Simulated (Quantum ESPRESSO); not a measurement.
# Mn2Sb: which magnetic order is lowest

A self-consistent run ends on one state, which hangs on the start. Several orders of Mn2Sb are started in Quantum ESPRESSO and their energies compared.

Method: PBE; plane waves with GBRV 1.5 PBE potentials, no spin-orbit coupling, in Quantum ESPRESSO 7.5.

This is a report of a sequence of runs, with most program output left out.

### Step 1. The structure

Symmetry: P4/nmm, No. 129, tetragonal system. The conventional cell has a = 4.078 Å, b = 4.078 Å, c = 6.557 Å, α = 90.00°, β = 90.00°, γ = 90.00°. Mn has 4 Sb at 2.74 Å and 8 Mn at 2.79 to 2.88 Å nearest. Nearest to Mn lie 4 Mn at 2.79 Å and 5 Sb at 2.83 to 2.88 Å. Nearest to Sb lie 9 Mn at 2.74 to 2.88 Å. Farther neighbours are not listed.

The cell comes from the Crystallography Open Database.

### Step 2. Run 1, typed as ferro ++++

The signs are those of the starting moments on the seeded atoms, the atoms that are given a moment.

The input, pw.in:

```
&CONTROL
  calculation = 'scf'
  prefix = 'pwscf'
  outdir = './tmp'
  pseudo_dir = './pseudo'
  disk_io = 'nowf'
/
&SYSTEM
  ibrav = 0
  celldm(1) = 8
  nat = 6
  ntyp = 2
  ecutwfc = 40
  ecutrho = 280
  nbnd = 64
  occupations = 'smearing'
  smearing = 'fd'
  degauss = 0.00367493
  nspin = 2
  starting_magnetization(1) = 0.2333
  starting_magnetization(2) = 0
/
&ELECTRONS
  conv_thr = 1.2d-08
  electron_maxstep = 150
  mixing_beta = 0.3
/
ATOMIC_SPECIES
Mn     54.9380 mn_pbe_v1.5.uspp.F.UPF
Sb    121.7600 sb_pbe_v1.4.uspp.F.UPF
CELL_PARAMETERS alat
   0.9632878920280    0.0000000000000    0.0000000000000
   0.0000000000000    0.9632878920280    0.0000000000000
   0.0000000000000    0.0000000000000    1.5488667748964
ATOMIC_POSITIONS crystal
Mn      0.0000000000    0.0000000000    0.0000000000
Mn      0.5000000000    0.5000000000    0.0000000000
Mn      0.5000000000    0.0000000000    0.2897000000
Mn      0.0000000000    0.5000000000    0.7103000000
Sb      0.5000000000    0.0000000000    0.7207000000
Sb      0.0000000000    0.5000000000    0.2793000000
K_POINTS automatic
8 8 8 0 0 0
```

On the command line:

```sh
OMP_NUM_THREADS=1 mpirun -n 4 pw.x -nk 4 -in pw.in > pw.out
```

Run time: 3.7 min. Hardware: 4 MPI ranks of Arm Neoverse V1, shared host; peak memory 0.97 GiB; 15 min of CPU time.

Spin moment in the atom's sphere by atom:

```
atom  spin moment in the atom's sphere (μB)
 Mn1                                   2.88
 Mn2                                   2.88
 Mn3                                   3.64
 Mn4                                   3.64
 Sb5                                  -0.09
 Sb6                                  -0.09
```

Numbers from this step:

| Quantity | Value |
| --- | --- |
| smearing term TS | 0.05286 eV |
| magnetization | 13.12 μB |
| absolute magnetization | 13.87 μB |
| final state | ferromagnetic |

### Step 3. Start 2: antiferro ++−−

The input, pw.in:

```
&CONTROL
  calculation = 'scf'
  prefix = 'pwscf'
  outdir = './tmp'
  pseudo_dir = './pseudo'
  disk_io = 'nowf'
/
&SYSTEM
  ibrav = 0
  celldm(1) = 8
  nat = 6
  ntyp = 3
  ecutwfc = 40
  ecutrho = 280
  nbnd = 57
  occupations = 'smearing'
  smearing = 'fd'
  degauss = 0.00367493
  nspin = 2
  starting_magnetization(1) = 0.2333
  starting_magnetization(2) = -0.2333
  starting_magnetization(3) = 0
/
&ELECTRONS
  conv_thr = 1.2d-08
  electron_maxstep = 150
  mixing_beta = 0.3
/
ATOMIC_SPECIES
Mn1    54.9380 mn_pbe_v1.5.uspp.F.UPF
Mn2    54.9380 mn_pbe_v1.5.uspp.F.UPF
Sb    121.7600 sb_pbe_v1.4.uspp.F.UPF
CELL_PARAMETERS alat
   0.9632878920280    0.0000000000000    0.0000000000000
   0.0000000000000    0.9632878920280    0.0000000000000
   0.0000000000000    0.0000000000000    1.5488667748964
ATOMIC_POSITIONS crystal
Mn1     0.0000000000    0.0000000000    0.0000000000
Mn1     0.5000000000    0.5000000000    0.0000000000
Mn2     0.5000000000    0.0000000000    0.2897000000
Mn2     0.0000000000    0.5000000000    0.7103000000
Sb      0.5000000000    0.0000000000    0.7207000000
Sb      0.0000000000    0.5000000000    0.2793000000
K_POINTS automatic
8 8 8 0 0 0
```

The job ended after 3.5 min (4 MPI ranks; peak memory 0.92 GiB).

Spin moment in the atom's sphere by atom:

```
atom  spin moment in the atom's sphere (μB)
 Mn1                                   2.84
 Mn2                                   2.84
 Mn3                                  -3.78
 Mn4                                  -3.78
 Sb5                                  -0.02
 Sb6                                  -0.02
```

This step gave:

- smearing term TS: 0.03140 eV
- magnetization: -2.095 μB
- absolute magnetization: 14.04 μB
- final state: ferrimagnetic

### Step 4. Start 3: antiferro q=(0,1/2,0) +−+−+−+−

The cell is doubled to 12 atoms to hold this order. The wavevector q is in fractions of the reciprocal vectors of the crystal's primitive cell, as the cells of these inputs are built from it; moments change sign between cells as cos(2π q·R).

The input, pw.in:

```
&CONTROL
  calculation = 'scf'
  prefix = 'pwscf'
  outdir = './tmp'
  pseudo_dir = './pseudo'
  disk_io = 'nowf'
/
&SYSTEM
  ibrav = 0
  celldm(1) = 8
  nat = 12
  ntyp = 3
  ecutwfc = 40
  ecutrho = 280
  nbnd = 110
  occupations = 'smearing'
  smearing = 'fd'
  degauss = 0.00367493
  nspin = 2
  starting_magnetization(1) = 0.2333
  starting_magnetization(2) = -0.2333
  starting_magnetization(3) = 0
/
&ELECTRONS
  conv_thr = 2.4d-08
  electron_maxstep = 150
  mixing_beta = 0.3
/
ATOMIC_SPECIES
Mn1    54.9380 mn_pbe_v1.5.uspp.F.UPF
Mn2    54.9380 mn_pbe_v1.5.uspp.F.UPF
Sb    121.7600 sb_pbe_v1.4.uspp.F.UPF
CELL_PARAMETERS alat
   0.9632878920280    0.0000000000000    0.0000000000000
   0.0000000000000    1.9265757840560    0.0000000000000
   0.0000000000000    0.0000000000000    1.5488667748964
ATOMIC_POSITIONS crystal
Mn1     0.0000000000    0.0000000000    0.0000000000
Mn2     0.0000000000    0.5000000000    0.0000000000
Mn1     0.5000000000    0.2500000000    0.0000000000
Mn2     0.5000000000    0.7500000000    0.0000000000
Mn1     0.5000000000    0.0000000000    0.2897000000
Mn2     0.5000000000    0.5000000000    0.2897000000
Mn1     0.0000000000    0.2500000000    0.7103000000
Mn2     0.0000000000    0.7500000000    0.7103000000
Sb      0.5000000000    0.0000000000    0.7207000000
Sb      0.5000000000    0.5000000000    0.7207000000
Sb      0.0000000000    0.2500000000    0.2793000000
Sb      0.0000000000    0.7500000000    0.2793000000
K_POINTS automatic
8 4 8 0 0 0
```

It took 26 min on 4 MPI ranks; peak memory 2.8 GiB.

Spin moment in the atom's sphere by atom:

```
atom  spin moment in the atom's sphere (μB)
 Mn1                                   2.94
 Mn2                                  -2.94
 Mn3                                   2.94
 Mn4                                  -2.94
 Mn5                                   3.66
 Mn6                                  -3.66
 Mn7                                   3.66
 Mn8                                  -3.66
 Sb9                                  -0.02
Sb10                                   0.02
Sb11                                  -0.02
Sb12                                   0.02
```

Numbers from this step:

- smearing term TS: 0.06833 eV
- magnetization: 0 μB
- absolute magnetization: 28.10 μB
- final state: antiferromagnetic

### Step 5. Start 4: antiferro q=(0,0,1/2) +−−++−−+

The cell is doubled to 12 atoms to hold this order.

The input, pw.in:

```
&CONTROL
  calculation = 'scf'
  prefix = 'pwscf'
  outdir = './tmp'
  pseudo_dir = './pseudo'
  disk_io = 'nowf'
/
&SYSTEM
  ibrav = 0
  celldm(1) = 8
  nat = 12
  ntyp = 3
  ecutwfc = 40
  ecutrho = 280
  nbnd = 110
  occupations = 'smearing'
  smearing = 'fd'
  degauss = 0.00367493
  nspin = 2
  starting_magnetization(1) = 0.2333
  starting_magnetization(2) = -0.2333
  starting_magnetization(3) = 0
/
&ELECTRONS
  conv_thr = 2.4d-08
  electron_maxstep = 150
  mixing_beta = 0.3
/
ATOMIC_SPECIES
Mn1    54.9380 mn_pbe_v1.5.uspp.F.UPF
Mn2    54.9380 mn_pbe_v1.5.uspp.F.UPF
Sb    121.7600 sb_pbe_v1.4.uspp.F.UPF
CELL_PARAMETERS alat
   0.9632878920280    0.0000000000000    0.0000000000000
   0.0000000000000    0.9632878920280    0.0000000000000
   0.0000000000000    0.0000000000000    3.0977335497928
ATOMIC_POSITIONS crystal
Mn1     0.0000000000    0.0000000000    0.0000000000
Mn2     0.0000000000    0.0000000000    0.5000000000
Mn2     0.5000000000    0.5000000000    0.0000000000
Mn1     0.5000000000    0.5000000000    0.5000000000
Mn1     0.5000000000    0.0000000000    0.1448500000
Mn2     0.5000000000    0.0000000000    0.6448500000
Mn2     0.0000000000    0.5000000000    0.3551500000
Mn1     0.0000000000    0.5000000000    0.8551500000
Sb      0.5000000000    0.0000000000    0.3603500000
Sb      0.5000000000    0.0000000000    0.8603500000
Sb      0.0000000000    0.5000000000    0.1396500000
Sb      0.0000000000    0.5000000000    0.6396500000
K_POINTS automatic
8 8 4 0 0 0
```

The job ended after 24 min (4 MPI ranks; peak memory 1.9 GiB).

This step gave:

| Item | Value |
| --- | --- |
| smearing term TS | 0.1046 eV |
| magnetization | 0 μB |
| absolute magnetization | 27.93 μB |
| final state | antiferromagnetic |
| largest moment | 3.661 μB |

### Step 6. Start 5: antiferro +−+−

The input, pw.in:

```
&CONTROL
  calculation = 'scf'
  prefix = 'pwscf'
  outdir = './tmp'
  pseudo_dir = './pseudo'
  disk_io = 'nowf'
/
&SYSTEM
  ibrav = 0
  celldm(1) = 8
  nat = 6
  ntyp = 3
  ecutwfc = 40
  ecutrho = 280
  nbnd = 57
  occupations = 'smearing'
  smearing = 'fd'
  degauss = 0.00367493
  nspin = 2
  starting_magnetization(1) = 0.2333
  starting_magnetization(2) = -0.2333
  starting_magnetization(3) = 0
/
&ELECTRONS
  conv_thr = 1.2d-08
  electron_maxstep = 150
  mixing_beta = 0.3
/
ATOMIC_SPECIES
Mn1    54.9380 mn_pbe_v1.5.uspp.F.UPF
Mn2    54.9380 mn_pbe_v1.5.uspp.F.UPF
Sb    121.7600 sb_pbe_v1.4.uspp.F.UPF
CELL_PARAMETERS alat
   0.9632878920280    0.0000000000000    0.0000000000000
   0.0000000000000    0.9632878920280    0.0000000000000
   0.0000000000000    0.0000000000000    1.5488667748964
ATOMIC_POSITIONS crystal
Mn1     0.0000000000    0.0000000000    0.0000000000
Mn2     0.5000000000    0.5000000000    0.0000000000
Mn1     0.5000000000    0.0000000000    0.2897000000
Mn2     0.0000000000    0.5000000000    0.7103000000
Sb      0.5000000000    0.0000000000    0.7207000000
Sb      0.0000000000    0.5000000000    0.2793000000
K_POINTS automatic
8 8 8 0 0 0
```

It took 6.9 min on 4 MPI ranks; peak memory 1.2 GiB.

Read from the output:

```
smearing term TS       : 0.05200 eV
magnetization          : 0 μB
absolute magnetization : 13.69 μB
final state            : antiferromagnetic
largest moment         : 3.634 μB
```

### Step 7. Run 6 (no spin polarisation)

The input, pw.in:

```
&CONTROL
  calculation = 'scf'
  prefix = 'pwscf'
  outdir = './tmp'
  pseudo_dir = './pseudo'
  disk_io = 'nowf'
/
&SYSTEM
  ibrav = 0
  celldm(1) = 8
  nat = 6
  ntyp = 2
  ecutwfc = 40
  ecutrho = 280
  nbnd = 57
  occupations = 'smearing'
  smearing = 'fd'
  degauss = 0.00367493
/
&ELECTRONS
  conv_thr = 1.2d-08
  electron_maxstep = 150
  mixing_beta = 0.3
/
ATOMIC_SPECIES
Mn     54.9380 mn_pbe_v1.5.uspp.F.UPF
Sb    121.7600 sb_pbe_v1.4.uspp.F.UPF
CELL_PARAMETERS alat
   0.9632878920280    0.0000000000000    0.0000000000000
   0.0000000000000    0.9632878920280    0.0000000000000
   0.0000000000000    0.0000000000000    1.5488667748964
ATOMIC_POSITIONS crystal
Mn      0.0000000000    0.0000000000    0.0000000000
Mn      0.5000000000    0.5000000000    0.0000000000
Mn      0.5000000000    0.0000000000    0.2897000000
Mn      0.0000000000    0.5000000000    0.7103000000
Sb      0.5000000000    0.0000000000    0.7207000000
Sb      0.0000000000    0.5000000000    0.2793000000
K_POINTS automatic
8 8 8 0 0 0
```

It took 79 s on 4 MPI ranks; peak memory 0.64 GiB; 5.3 min of CPU time.

This step gave:

```
smearing term TS : 0.1049 eV
final state      : non-magnetic (no spin polarisation)
```

### Step 8. The states side by side

An order is kept where moments of 0.15 μB or more survive with the typed signs; meshes match where a doubled cell samples the same k points as the first cell.

Ferrimagnetic means that a moment over 0.15 μB on a transition or rare-earth metal, induced ones included, opposes the net moment. Orders:

```
                         start        final state  typed order kept  energy over the lowest (meV a seeded atom)  largest site moment (μB)  net moment (μB a cell of the first run)  mesh matched  CPU time (s)
                    ferro ++++      ferromagnetic               yes                                       107.7                     3.639                                    13.12           yes         894.7
                antiferro ++--      ferrimagnetic               yes                                           0                     3.777                                    2.095           yes         849.4
antiferro q=(0,1/2,0) +-+-+-+-  antiferromagnetic               yes                                       91.46                     3.663                                        0           yes          6162
antiferro q=(0,0,1/2) +--++--+  antiferromagnetic               yes                                       108.1                     3.661                                        0           yes          5646
                antiferro +-+-  antiferromagnetic               yes                                       86.84                     3.634                                        0           yes          1659
          no spin polarisation       non-magnetic                 -                                       817.5                         0                                        0           yes         315.5
```

### Step 9. Summary of results

* lowest state found: ferrimagnetic (from antiferro ++--)
* largest site moment: 3.78 μB
* next state with moments: antiferromagnetic, 86.8 meV a seeded atom higher
* state without moments: 818 meV a seeded atom higher

Forming the moments gains more than four times the spread of the orders, as local moments do. This is the lowest of 6 collinear or spinless starts, no proof of the ground state.

[Logs and program files are shortened in this print: banners, set-up blocks, solver, clock and traceback lines can be left out without a mark of their own.]

[Logs are printed without paths, hosts, clocks, repeated set-up lines and the standing remarks that a program may print on its own settings, such as how far it seeks lower states.]

[Hosts, paths, dates, database ids (printed as entryN), source tags and the programs' standing remarks are cut or masked in the printed files.]

[Where a cell is said to come from a database of computed structures, the database is the Materials Project.]
